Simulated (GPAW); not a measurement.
# Core-hole calculation of the Li K edge in LiAg (Pm-3m)

What does one-electron theory with a core hole give for the Li K edge of LiAg (Pm-3m)?

Main program and level: GPAW 26.7.0; X-ray absorption from dipole matrix elements to empty bands, plane-wave PAW LDA.

This is a report of a sequence of runs, with most program output left out.

### 1. The structure

It takes space group Pm-3m (No. 221, cubic). Conventional cell: a = 3.168 Å, b = 3.168 Å, c = 3.168 Å, α = 90.00°, β = 90.00°, γ = 90.00°. Nearest to Ag lie 8 Li at 2.74 Å. Li has 8 Ag at 2.74 Å nearest. Farther neighbours are not listed.

Coordinates:

```cif
data_structure
_symmetry_space_group_name_H-M 'Pm-3m'
_symmetry_Int_Tables_number 221
_cell_length_a 3.1680
_cell_length_b 3.1680
_cell_length_c 3.1680
_cell_angle_alpha 90.000
_cell_angle_beta 90.000
_cell_angle_gamma 90.000
_cell_volume 31.79
loop_
_atom_site_label
_atom_site_type_symbol
_atom_site_symmetry_multiplicity
_atom_site_Wyckoff_symbol
_atom_site_fract_x
_atom_site_fract_y
_atom_site_fract_z
_atom_site_occupancy
Ag1 Ag 1 b 0.50000 0.50000 0.50000 1
Li1 Li 1 a 0.00000 0.00000 0.00000 1
```

### 2. The field without a hole

The ground state comes first: it tells whether the system has a gap, which decides how the excited electron is treated.

scf.py reads:

```python
import numpy as np
from ase import Atoms
from ase.parallel import parprint, paropen
from gpaw import GPAW, PW, FermiDirac, Mixer, MixerDif, setup_paths
from gpaw.test import gen
setup_paths.insert(0, '.')
gen('Li', name='nch1s', xcname='LDA', corehole=(1, 0, 0), write_xml=True)
from gpaw.mpi import world
world.barrier()

atoms = Atoms('AgLi',
    cell=[[3.168, 0, 0],
     [0, 3.168, 0],
     [0, 0, 3.168]],
    scaled_positions=[[0.5, 0.5, 0.5],
     [0, 0, 0]],
    pbc=True)
atoms.calc = calc = GPAW(legacy_gpaw=True, mode=PW(500), xc='LDA', setups={1: 'nch1s'},
    kpts={'size': (8, 8, 8), 'gamma': True}, occupations=FermiDirac(0.05),
    charge=0, mixer=Mixer(0.1, 5, 50), maxiter=150,
    convergence={'density': 0.0001}, txt='scf.txt')
energy = atoms.get_potential_energy() + calc.get_reference_energy()
ef = calc.get_fermi_level()
out = dict(energy=energy, fermi=ef, forces=atoms.get_forces().tolist())
parprint(f'all-electron energy {energy:.4f} eV, Fermi level {ef:.4f} eV')
ev = np.array([[calc.get_eigenvalues(k, s) for k in range(len(calc.get_ibz_k_points()))] for s in range(calc.get_number_of_spins())])
out['homo'], out['lumo'], out['counts'] = ev[ev < ef].max(), ev[ev > ef].min(), sorted(set((ev < ef).sum((0, 2)).tolist()))
out['filled'] = (ev[:, 0] < ef).sum(1).tolist()
import json
with paropen('out.json', 'w') as f:
    json.dump(out, f)
```

Run with:

```
$ OMP_NUM_THREADS=1 mpirun -n 4 gpaw python scf.py
```

It took 3.8 s on 4 MPI ranks of Arm Neoverse V2, shared host; peak memory 0.16 GiB; 15 s of CPU time.

The mesh shows no gap, so the system is treated as a metal and the core electron is put at the Fermi level (neutral cell).

### 3. Spectrum without a core hole, Li atom 2

Without a hole the spectrum is the empty density of states of the right symmetry on the absorber, weighted by matrix elements. It needs only the small cell and serves as the baseline. The data set with a hole of occupation 0 only carries the core orbital.

The absorber has 8 Ag at 2.74 Å and 6 Li at 3.17 Å (cube and octahedron, as in bcc, site symmetry m-3m).

xas.py reads:

```python
import numpy as np
from ase import Atoms
from ase.parallel import parprint, paropen
from gpaw import GPAW, PW, FermiDirac, Mixer, MixerDif, setup_paths
from gpaw.test import gen
setup_paths.insert(0, '.')
gen('Li', name='nch1s', xcname='LDA', corehole=(1, 0, 0), write_xml=True)
from gpaw.mpi import world
world.barrier()

atoms = Atoms('AgLi',
    cell=[[3.168, 0, 0],
     [0, 3.168, 0],
     [0, 0, 3.168]],
    scaled_positions=[[0.5, 0.5, 0.5],
     [0, 0, 0]],
    pbc=True)
atoms.calc = calc = GPAW(legacy_gpaw=True, mode=PW(500), xc='LDA', setups={1: 'nch1s'},
    kpts={'size': (11, 11, 11), 'gamma': True}, occupations=FermiDirac(0.1),
    charge=0, mixer=Mixer(0.1, 5, 50), maxiter=150,
    convergence={'density': 0.0001}, txt='scf.txt')
energy = atoms.get_potential_energy() + calc.get_reference_energy()
ef = calc.get_fermi_level()
out = dict(energy=energy, fermi=ef, forces=atoms.get_forces().tolist())
parprint(f'all-electron energy {energy:.4f} eV, Fermi level {ef:.4f} eV')
ev = np.array([[calc.get_eigenvalues(k, s) for k in range(len(calc.get_ibz_k_points()))] for s in range(calc.get_number_of_spins())])
out['homo'], out['lumo'], out['counts'] = ev[ev < ef].max(), ev[ev > ef].min(), sorted(set((ev < ef).sum((0, 2)).tolist()))
out['filled'] = (ev[:, 0] < ef).sum(1).tolist()

from ase.units import Ha
from gpaw.xas import dipole_matrix_elements
nb = int(calc.get_number_of_electrons() / 2) + 22
top = nb
nscf = calc.fixed_density(kpts={'size': (10, 10, 10), 'gamma': True},
    convergence={'eigenstates': 1.0}, txt='nscf.txt')
nscf.diagonalize_full_hamiltonian(nbands=nb)
cell = atoms.cell.array
ops = [cell.T @ U.T @ np.linalg.inv(cell.T) for U in nscf.wfs.kd.symmetry.op_scc]
E = np.arange(-25, 34, 0.1)
fwhm = np.interp(E, [4, 25], [0.9, 3.5])
Y, X, zero, highest = 0, 0, 1e9, 1e9
for spin in range(nscf.get_number_of_spins()):
    wfs = nscf.wfs
    A = dipole_matrix_elements(wfs.setups[1])
    eps = np.zeros((wfs.kd.nibzkpts, nb))
    d = np.zeros((3, A.shape[1], wfs.kd.nibzkpts, nb), complex)
    for kpt in wfs.kpt_u:
        if kpt.s == spin and 1 in kpt.P_ani:
            eps[kpt.k] = kpt.eps_n * Ha
            d[:, :, kpt.k] = (kpt.weight * wfs.nspins / 2) ** 0.5 * np.inner(A, kpt.P_ani[1])
    world.sum(eps)
    world.sum(d)
    T = np.einsum('amkn,bmkn->abkn', d, d.conj()).real
    T = sum(np.einsum('ai,ijkn,bj->abkn', R, T, R) for R in ops) / len(ops)
    empty = eps > ef
    zero, highest = min(zero, eps[empty].min()), min(highest, eps[:, top - 1].min())
    lines = [(eps, T, empty)] if spin == 0 else lines + [(eps, T, empty)]
for eps, T, empty in lines:
    f = np.einsum('aakn->akn', T).reshape(3, -1)
    x = eps.ravel() - zero
    w = np.interp(x, E, fwhm) / 2.35482
    g = np.exp(-0.5 * ((E[:, None] - x) / w) ** 2) / (w * (2 * np.pi) ** 0.5)
    Y = Y + (f * empty.ravel()) @ g.T
    X = X + (f * ~empty.ravel()) @ g.T
out.update(E=E.round(2).tolist(), xas=Y.tolist(), xes=X.tolist(), zero=zero, valid=highest - zero, nk=len(eps), nb=nb)
for i in range(0, len(E), 10):
    parprint(f'{E[i]:7.2f}', *(f'{v:10.3e}' for v in Y[:, i]))
import json
with paropen('out.json', 'w') as f:
    json.dump(out, f)
```

Run with:

```
$ OMP_NUM_THREADS=1 mpirun -n 4 gpaw python xas.py
```

The job ended after 21 s (4 MPI ranks; peak memory 0.25 GiB; 83 s of CPU time).

The Li K spectrum, Li atom 2, no core hole (energy from the lowest empty level; intensity scaled to a mean of 1 over the first 20 eV):

```
E (eV)  intensity
  -2.0       0.00
  -1.5       0.00
  -1.0       0.00
  -0.5       0.07
   0.0       0.31
   0.5       0.56
   1.0       0.57
   1.5       0.44
   2.0       0.53
   2.5       0.50
   3.0       0.28
   3.5       0.29
   4.0       0.41
   4.5       0.31
   5.0       0.38
   5.5       0.55
   6.0       0.74
   6.5       1.08
   7.0       1.39
   7.5       1.45
   8.0       1.35
   8.5       1.20
   9.0       1.09
   9.5       1.15
  10.0       1.41
  10.5       1.75
  11.0       1.90
  11.5       1.77
  12.0       1.51
  12.5       1.33
  13.0       1.30
  13.5       1.34
  14.0       1.38
  14.5       1.37
  15.0       1.33
  15.5       1.28
  16.0       1.21
  16.5       1.11
  17.0       1.00
  17.5       0.91
  18.0       0.84
  18.5       0.81
  19.0       0.78
  19.5       0.75
  20.0       0.72
  20.5       0.69
  21.0       0.68
  21.5       0.68
  22.0       0.69
  22.5       0.70
  23.0       0.72
  23.5       0.74
  24.0       0.76
  24.5       0.79
  25.0       0.83
  25.5       0.87
  26.0       0.89
  26.5       0.90
  27.0       0.88
  27.5       0.85
  28.0       0.81
  28.5       0.77
  29.0       0.73
  29.5       0.70
  30.0       0.66
  30.5       0.62
  31.0       0.58
  31.5       0.54
  32.0       0.51
```

Main maxima below 24 eV (height): 0.8 eV (0.61), 2.2 eV (0.56), 4.0 eV (0.41), 7.4 eV (1.45), 11.0 eV (1.90) and 14.2 eV (1.38). A K edge sees empty p states on the absorber.

The same matrix elements for filled bands give the Li K emission of Li atom 2 (ground-state approximation; energy from the lowest empty level, largest value 1):

```
E (eV)  emission
-24.00      0.00
-23.25      0.00
-22.50      0.00
-21.75      0.00
-21.00      0.00
-20.25      0.00
-19.50      0.00
-18.75      0.00
-18.00      0.00
-17.25      0.00
-16.50      0.00
-15.75      0.00
-15.00      0.00
-14.25      0.00
-13.50      0.00
-12.75      0.00
-12.00      0.00
-11.25      0.00
-10.50      0.00
 -9.75      0.00
 -9.00      0.00
 -8.25      0.00
 -7.50      0.00
 -6.75      0.00
 -6.00      0.13
 -5.25      0.86
 -4.50      0.78
 -3.75      0.31
 -3.00      0.29
 -2.25      0.44
 -1.50      0.60
 -0.75      0.62
  0.00      0.31
  0.75      0.01
  1.50      0.00
  2.25      0.00
  3.00      0.00
```

Emission maxima: -5.0 eV (1.00) and -1.0 eV (0.63).

### 4. Reference energy of the supercell

The photon energy needs a difference of total energies, so the cell and mesh of the coming hole run are first run without a hole.

scf.py: that of step 2 with these lines changed.

```diff
@@ -10,11 +10,27 @@
 
-atoms = Atoms('AgLi',
-    cell=[[3.168, 0, 0],
-     [0, 3.168, 0],
-     [0, 0, 3.168]],
-    scaled_positions=[[0.5, 0.5, 0.5],
-     [0, 0, 0]],
+atoms = Atoms('Ag9Li9',
+    cell=[[0, -6.336, 3.168],
+     [3.168, 0, 6.336],
+     [-6.336, 3.168, 0]],
+    scaled_positions=[[0.72222222, 0.38888889, 0.94444444],
+     [0.83333333, 0.83333333, 0.16666667],
+     [0.05555556, 0.72222222, 0.61111111],
+     [0.27777778, 0.61111111, 0.05555556],
+     [0.94444444, 0.27777778, 0.38888889],
+     [0.5, 0.5, 0.5],
+     [0.16666667, 0.16666667, 0.83333333],
+     [0.38888889, 0.05555556, 0.27777778],
+     [0.61111111, 0.94444444, 0.72222222],
+     [0, 0, 0],
+     [0.11111111, 0.44444444, 0.22222222],
+     [0.33333333, 0.33333333, 0.66666667],
+     [0.55555556, 0.22222222, 0.11111111],
+     [0.22222222, 0.88888889, 0.44444444],
+     [0.77777778, 0.11111111, 0.55555556],
+     [0.44444444, 0.77777778, 0.88888889],
+     [0.66666667, 0.66666667, 0.33333333],
+     [0.88888889, 0.55555556, 0.77777778]],
     pbc=True)
-atoms.calc = calc = GPAW(legacy_gpaw=True, mode=PW(500), xc='LDA', setups={1: 'nch1s'},
-    kpts={'size': (8, 8, 8), 'gamma': True}, occupations=FermiDirac(0.05),
+atoms.calc = calc = GPAW(legacy_gpaw=True, mode=PW(500), xc='LDA', setups={9: 'nch1s'},
+    kpts={'size': (4, 4, 4), 'gamma': True}, occupations=FermiDirac(0.1),
     charge=0, mixer=Mixer(0.1, 5, 50), maxiter=150,
```

Run with:

```
$ OMP_NUM_THREADS=1 mpirun -n 4 gpaw python scf.py
```

Run time: 78 s. Hardware: 4 MPI ranks; peak memory 0.43 GiB.

Reference energy: -1302034.205 eV with the cores included.

### 5. Spectrum with XCH, Li atom 2

The holes are 7.1 Å apart. In GPAW the data set carries the hole's charge, so charge=0 means a charged cell and charge=-1 a neutral one. The excited electron is kept in the cell, where it fills the lowest empty states and screens the hole. After the field has converged, empty bands are computed with the density fixed and the dipole matrix elements are summed.

xas.py: that of step 3 with these lines changed.

```diff
@@ -6,3 +6,3 @@
 setup_paths.insert(0, '.')
-gen('Li', name='nch1s', xcname='LDA', corehole=(1, 0, 0), write_xml=True)
+gen('Li', name='fch1s', xcname='LDA', corehole=(1, 0, 1), write_xml=True)
 from gpaw.mpi import world
@@ -10,12 +10,28 @@
 
-atoms = Atoms('AgLi',
-    cell=[[3.168, 0, 0],
-     [0, 3.168, 0],
-     [0, 0, 3.168]],
-    scaled_positions=[[0.5, 0.5, 0.5],
-     [0, 0, 0]],
+atoms = Atoms('Ag9Li9',
+    cell=[[0, -6.336, 3.168],
+     [3.168, 0, 6.336],
+     [-6.336, 3.168, 0]],
+    scaled_positions=[[0.72222222, 0.38888889, 0.94444444],
+     [0.83333333, 0.83333333, 0.16666667],
+     [0.05555556, 0.72222222, 0.61111111],
+     [0.27777778, 0.61111111, 0.05555556],
+     [0.94444444, 0.27777778, 0.38888889],
+     [0.5, 0.5, 0.5],
+     [0.16666667, 0.16666667, 0.83333333],
+     [0.38888889, 0.05555556, 0.27777778],
+     [0.61111111, 0.94444444, 0.72222222],
+     [0, 0, 0],
+     [0.11111111, 0.44444444, 0.22222222],
+     [0.33333333, 0.33333333, 0.66666667],
+     [0.55555556, 0.22222222, 0.11111111],
+     [0.22222222, 0.88888889, 0.44444444],
+     [0.77777778, 0.11111111, 0.55555556],
+     [0.44444444, 0.77777778, 0.88888889],
+     [0.66666667, 0.66666667, 0.33333333],
+     [0.88888889, 0.55555556, 0.77777778]],
     pbc=True)
-atoms.calc = calc = GPAW(legacy_gpaw=True, mode=PW(500), xc='LDA', setups={1: 'nch1s'},
-    kpts={'size': (11, 11, 11), 'gamma': True}, occupations=FermiDirac(0.1),
-    charge=0, mixer=Mixer(0.1, 5, 50), maxiter=150,
+atoms.calc = calc = GPAW(legacy_gpaw=True, mode=PW(500), xc='LDA', setups={9: 'fch1s'},
+    kpts={'size': (4, 4, 4), 'gamma': True}, occupations=FermiDirac(0.1),
+    charge=-1, mixer=Mixer(0.1, 5, 50), maxiter=150,
     convergence={'density': 0.0001}, txt='scf.txt')
@@ -31,10 +47,9 @@
 from gpaw.xas import dipole_matrix_elements
-nb = int(calc.get_number_of_electrons() / 2) + 22
-top = nb
-nscf = calc.fixed_density(kpts={'size': (10, 10, 10), 'gamma': True},
-    convergence={'eigenstates': 1.0}, txt='nscf.txt')
-nscf.diagonalize_full_hamiltonian(nbands=nb)
+nb = int(calc.get_number_of_electrons() / 2) + 173
+top, nb = nb, nb + 8 + nb // 12
+nscf = calc.fixed_density(kpts={'size': (5, 5, 5), 'gamma': True}, nbands=nb,
+    convergence={'bands': top, 'eigenstates': 1e-5}, maxiter=60, txt='nscf.txt')
 cell = atoms.cell.array
 ops = [cell.T @ U.T @ np.linalg.inv(cell.T) for U in nscf.wfs.kd.symmetry.op_scc]
-E = np.arange(-25, 34, 0.1)
+E = np.arange(-6, 34, 0.1)
 fwhm = np.interp(E, [4, 25], [0.9, 3.5])
@@ -43,3 +58,3 @@
     wfs = nscf.wfs
-    A = dipole_matrix_elements(wfs.setups[1])
+    A = dipole_matrix_elements(wfs.setups[9])
     eps = np.zeros((wfs.kd.nibzkpts, nb))
@@ -47,5 +62,5 @@
     for kpt in wfs.kpt_u:
-        if kpt.s == spin and 1 in kpt.P_ani:
+        if kpt.s == spin and 9 in kpt.P_ani:
             eps[kpt.k] = kpt.eps_n * Ha
-            d[:, :, kpt.k] = (kpt.weight * wfs.nspins / 2) ** 0.5 * np.inner(A, kpt.P_ani[1])
+            d[:, :, kpt.k] = (kpt.weight * wfs.nspins / 2) ** 0.5 * np.inner(A, kpt.P_ani[9])
     world.sum(eps)
```

Run with:

```
$ OMP_NUM_THREADS=1 mpirun -n 4 gpaw python xas.py
```

Wall time 7.1 min (4 MPI ranks); peak memory 0.79 GiB.

The Li K spectrum, Li atom 2, excited-electron core hole (neutral cell) (energy from the lowest empty level; intensity scaled to a mean of 1 over the first 20 eV):

```
E (eV)  intensity
  -2.0       0.00
  -1.5       0.00
  -1.0       0.00
  -0.5       0.09
   0.0       0.46
   0.5       0.79
   1.0       0.77
   1.5       0.70
   2.0       0.69
   2.5       0.64
   3.0       0.58
   3.5       0.54
   4.0       0.73
   4.5       1.08
   5.0       1.41
   5.5       1.98
   6.0       2.35
   6.5       2.16
   7.0       1.80
   7.5       1.53
   8.0       1.37
   8.5       1.30
   9.0       1.33
   9.5       1.45
  10.0       1.54
  10.5       1.45
  11.0       1.17
  11.5       0.89
  12.0       0.77
  12.5       0.79
  13.0       0.84
  13.5       0.87
  14.0       0.85
  14.5       0.80
  15.0       0.75
  15.5       0.71
  16.0       0.67
  16.5       0.63
  17.0       0.59
  17.5       0.57
  18.0       0.57
  18.5       0.56
  19.0       0.56
  19.5       0.56
  20.0       0.57
  20.5       0.58
  21.0       0.61
  21.5       0.63
  22.0       0.66
  22.5       0.69
  23.0       0.72
  23.5       0.74
  24.0       0.76
  24.5       0.77
  25.0       0.77
  25.5       0.76
  26.0       0.74
  26.5       0.71
  27.0       0.66
  27.5       0.62
  28.0       0.58
  28.5       0.54
  29.0       0.51
  29.5       0.48
  30.0       0.45
  30.5       0.42
  31.0       0.40
  31.5       0.38
  32.0       0.37
```

Main maxima below 24 eV (height): 0.7 eV (0.81), 6.0 eV (2.35), 10.1 eV (1.54) and 13.5 eV (0.87). 

The total-energy difference is 56.48 eV. One term is added: -3.34 eV, since the hole is spin-paired here and a spin-polarised one costs that much less in the free atom (computed apart). The photon energy is then 53.14 eV. The tabulated edge of the element is 54.7 eV. The functional leaves an error in such absolute values: in the free atom LDA prices this hole 1.0 eV below PBE (computed apart), and PBE is itself good to a few eV.

### 6. Spectrum with FCH, Li atom 2

The holes are 7.1 Å apart. In GPAW the data set carries the hole's charge, so charge=0 means a charged cell and charge=-1 a neutral one. The excited electron is left out and a uniform background balances the charge. After the field has converged, empty bands are computed with the density fixed and the dipole matrix elements are summed.

Changed against the first core-hole run: core hole to FCH.

xas.py: that of step 5 with these lines changed.

```diff
@@ -35,3 +35,3 @@
     kpts={'size': (4, 4, 4), 'gamma': True}, occupations=FermiDirac(0.1),
-    charge=-1, mixer=Mixer(0.1, 5, 50), maxiter=150,
+    charge=0, mixer=Mixer(0.1, 5, 50), maxiter=150,
     convergence={'density': 0.0001}, txt='scf.txt')
```

Wall time 7 min (4 MPI ranks); peak memory 0.79 GiB; 28 min of CPU time.

```
E (eV)  first run  this run
  -2.0       0.00      0.00
  -1.0       0.00      0.01
   0.0       0.46      0.56
   1.0       0.77      0.81
   2.0       0.69      0.70
   3.0       0.58      0.60
   4.0       0.73      0.65
   5.0       1.41      1.31
   6.0       2.35      2.30
   7.0       1.80      1.89
   8.0       1.37      1.40
   9.0       1.33      1.29
  10.0       1.54      1.50
  11.0       1.17      1.25
  12.0       0.77      0.79
  13.0       0.84      0.81
  14.0       0.85      0.85
  15.0       0.75      0.76
  16.0       0.67      0.67
  17.0       0.59      0.60
  18.0       0.57      0.56
  19.0       0.56      0.56
  20.0       0.57      0.56
  21.0       0.61      0.59
  22.0       0.66      0.65
  23.0       0.72      0.70
  24.0       0.76      0.74
  25.0       0.77      0.77
  26.0       0.74      0.74
  27.0       0.66      0.67
  28.0       0.58      0.58
  29.0       0.51      0.51
  30.0       0.45      0.45
  31.0       0.40      0.40
  32.0       0.37      0.37
```

Against the first run the r.m.s. difference is 5 %. The highest intensity below 16 eV goes from 6.0 eV (2.35) to 6.2 eV (2.34).

The photon energy of the zero moves by -0.05 eV.

### 7. Spectrum with XCH, Li atom 2

This attempt departs from the first core-hole run: limit of SCF steps to 8.

xas.py: that of step 6 with these lines changed.

```diff
@@ -35,3 +35,3 @@
     kpts={'size': (4, 4, 4), 'gamma': True}, occupations=FermiDirac(0.1),
-    charge=0, mixer=Mixer(0.1, 5, 50), maxiter=150,
+    charge=-1, mixer=Mixer(0.1, 5, 50), maxiter=8,
     convergence={'density': 0.0001}, txt='scf.txt')
@@ -49,3 +49,3 @@
 top, nb = nb, nb + 8 + nb // 12
-nscf = calc.fixed_density(kpts={'size': (5, 5, 5), 'gamma': True}, nbands=nb,
+nscf = calc.fixed_density(kpts={'size': (3, 3, 3), 'gamma': True}, nbands=nb,
     convergence={'bands': top, 'eigenstates': 1e-5}, maxiter=60, txt='nscf.txt')
```

Run time: 63 s. Hardware: 4 MPI ranks; peak memory 0.41 GiB.

The step limit was set too low: the run stopped before it met its threshold, however near it may have come, and gives no result to build on.

### 8. With and without the hole

Both curves are counted from their own zero, so only the shift of weight within the empty states shows.

```
E (eV)  no hole   XCH
  -2.0     0.00  0.00
  -1.0     0.00  0.00
   0.0     0.31  0.46
   1.0     0.57  0.77
   2.0     0.53  0.69
   3.0     0.28  0.58
   4.0     0.41  0.73
   5.0     0.38  1.41
   6.0     0.74  2.35
   7.0     1.39  1.80
   8.0     1.35  1.37
   9.0     1.09  1.33
  10.0     1.41  1.54
  11.0     1.90  1.17
  12.0     1.51  0.77
  13.0     1.30  0.84
  14.0     1.38  0.85
  15.0     1.33  0.75
  16.0     1.21  0.67
  17.0     1.00  0.59
  18.0     0.84  0.57
  19.0     0.78  0.56
  20.0     0.72  0.57
  21.0     0.68  0.61
  22.0     0.69  0.66
  23.0     0.72  0.72
  24.0     0.76  0.76
  25.0     0.83  0.77
  26.0     0.89  0.74
  27.0     0.88  0.66
  28.0     0.81  0.58
  29.0     0.73  0.51
  30.0     0.66  0.45
  31.0     0.58  0.40
  32.0     0.51  0.37
```

With each curve scaled to its own mean, the area from −2 to 6 eV with the hole is 5.8 against 2.8, and the centre of weight from −1 to 20 eV moves by -2.1 eV: the hole pulls the absorber's empty states down.

### 9. Outcome

| Property | Result |
| --- | --- |
| absorber and edge | Li K, atom 2 of the ground-state input (counted from 1) |
| surroundings | 8 Ag at 2.74 Å and 6 Li at 3.17 Å (cube and octahedron, as in bcc, site symmetry m-3m) |
| highest intensity below 16 eV | 6.0 eV above the zero, height 2.35 |
| photon energy of the zero, with the added terms | 53.1 eV (raw 56.5 eV; LDA puts this hole about 1 eV below PBE, itself good to a few eV) |

What this shows: The Li K edge of atom 2, with 8 Ag at 2.74 Å and 6 Li at 3.17 Å (cube and octahedron, as in bcc, site symmetry m-3m), has its highest intensity of the first 16 eV at 6.0 eV above the zero, near 59 eV in photon energy (LDA puts this hole about 1 eV below PBE, itself good to a few eV), 2.3 times the mean level of the first 20 eV (Gaussian full width 0.9 eV up to 4 eV, rising linearly to 3.5 eV at 25 eV). With each curve scaled to its own mean, the area from −2 to 6 eV with the hole is 5.8 against 2.8, and the centre of weight from −1 to 20 eV moves by -2.1 eV: the hole pulls the absorber's empty states down. Changing the core hole to FCH alters the shape by 5 % r.m.s., so the result is insensitive to this choice. Lifetime broadening is put in by hand, and intensities beyond about 20 eV depend on it and on the partial waves; weight that the partial waves miss at high energy is lost. The structure is a published determination, not relaxed.

[Logs are printed without paths, hosts, clocks, repeated set-up lines and the standing remarks that a program may print on its own settings, such as how far it seeks lower states.]

[Hosts, paths, dates, database ids (printed as entryN), source tags and the programs' standing remarks are cut or masked in the printed files.]

[Lists of maxima count a maximum above −3 eV only where it reaches 4 % of the highest in the window and stands out from its surroundings by 2 % of it (1.5 % where it reaches 55 %); shoulders and weaker maxima are passed over, and of the rest the first, up to two pre-edge ones and the few strongest are named.]
